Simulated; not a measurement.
# CaHg (Pm-3m): heat capacity C_V against temperature, fitted and tested on a withheld row

System: CaHg (Pm-3m), 1 Ca and 1 Hg in the cell. Cell as run: a = 3.718, b = 3.718, c = 3.718 Å, angles 90.0, 90.0, 90.0°, 2 atoms. From the study “CaHg (Pm-3m): phonons and vibrational spectra”.

Method: DFT PBEsol, scalar-relativistic, plane waves, PAW; PAW set soft_1. Settings shared by all rows: cutoff 420 eV, 12×12×12 k-mesh, 4×4×4 q-mesh, Methfessel-Paxton occupations, smearing width 0.2 eV, PAW set soft 1. Spin-orbit coupling is left out, which can matter for the heavy elements here. These are harmonic frequencies at zero temperature: anharmonic shifts, linewidths and thermal expansion are left out.

Harmonic thermodynamic functions per atom, from the density of states. Interpolated from a 4×4×4 q mesh.

Computed values, one withheld:

```csv
temperature (K),heat capacity C_V (J/mol-atom/K)
0,0.00
50,13.75
100,20.34
200,23.58
300,24.32
400,24.59
500,?
600,24.78
700,24.82
800,24.85
900,24.87
1000,24.88
```

Fit the rows given and predict the heat capacity C_V at temperature = 500 K.

**Law.** At high temperature the harmonic heat capacity approaches 3R as C_V = 3R (1 − Θ²/20T² + b/T⁴), a parabola in 1/T², with Θ the second-moment Debye temperature. Only rows above 0.85 × 3R are used. In symbols, C_V = c0 + c1 w + c2 w², w = 10⁴/T², with heat capacity C_V in J/mol-atom/K.

**Fit.** Least squares on 8 rows gives c0 = 24.9372, c1 = -5.6404 and c2 = 0.84616.

```csv
temperature (K),w,computed,fit,computed − fit
200,0.25,23.58,23.580,0.000
300,0.11111,24.32,24.321,-0.001
400,0.0625,24.59,24.588,0.002
600,0.027778,24.78,24.781,-0.001
700,0.020408,24.82,24.822,-0.002
800,0.015625,24.85,24.849,0.001
900,0.012346,24.87,24.868,0.002
1000,0.01,24.88,24.881,-0.001
```

The intercept, 24.94, stands against 3R = 24.94 J/(mol K). From the linear term, Θ = √(−20 × 10⁴ c1 / c0) = 213 K.

**Prediction.** At temperature = 500 K, w = 0.04, so the law predicts 24.713 J/mol-atom/K. The computed value is 24.71 J/mol-atom/K, within one unit of its last digit of the prediction. The row lies between fitted rows, so this is an interpolation. The miss is of the size of the rounding of the printed values.

Measured cost: 12 min on 4 threads of Arm Neoverse N1, shared host (DFPT phonons, PBEsol, CaHg, 2 atoms, k-mesh 12×12×12, cutoff 420 eV, q-mesh 4×4×4).

[Logs are printed without paths, hosts, clocks, repeated set-up lines and the standing remarks that a program may print on its own settings, such as how far it seeks lower states.]

[Hosts, paths, dates, database ids (printed as entryN), source tags and the programs' standing remarks are cut or masked in the printed files.]
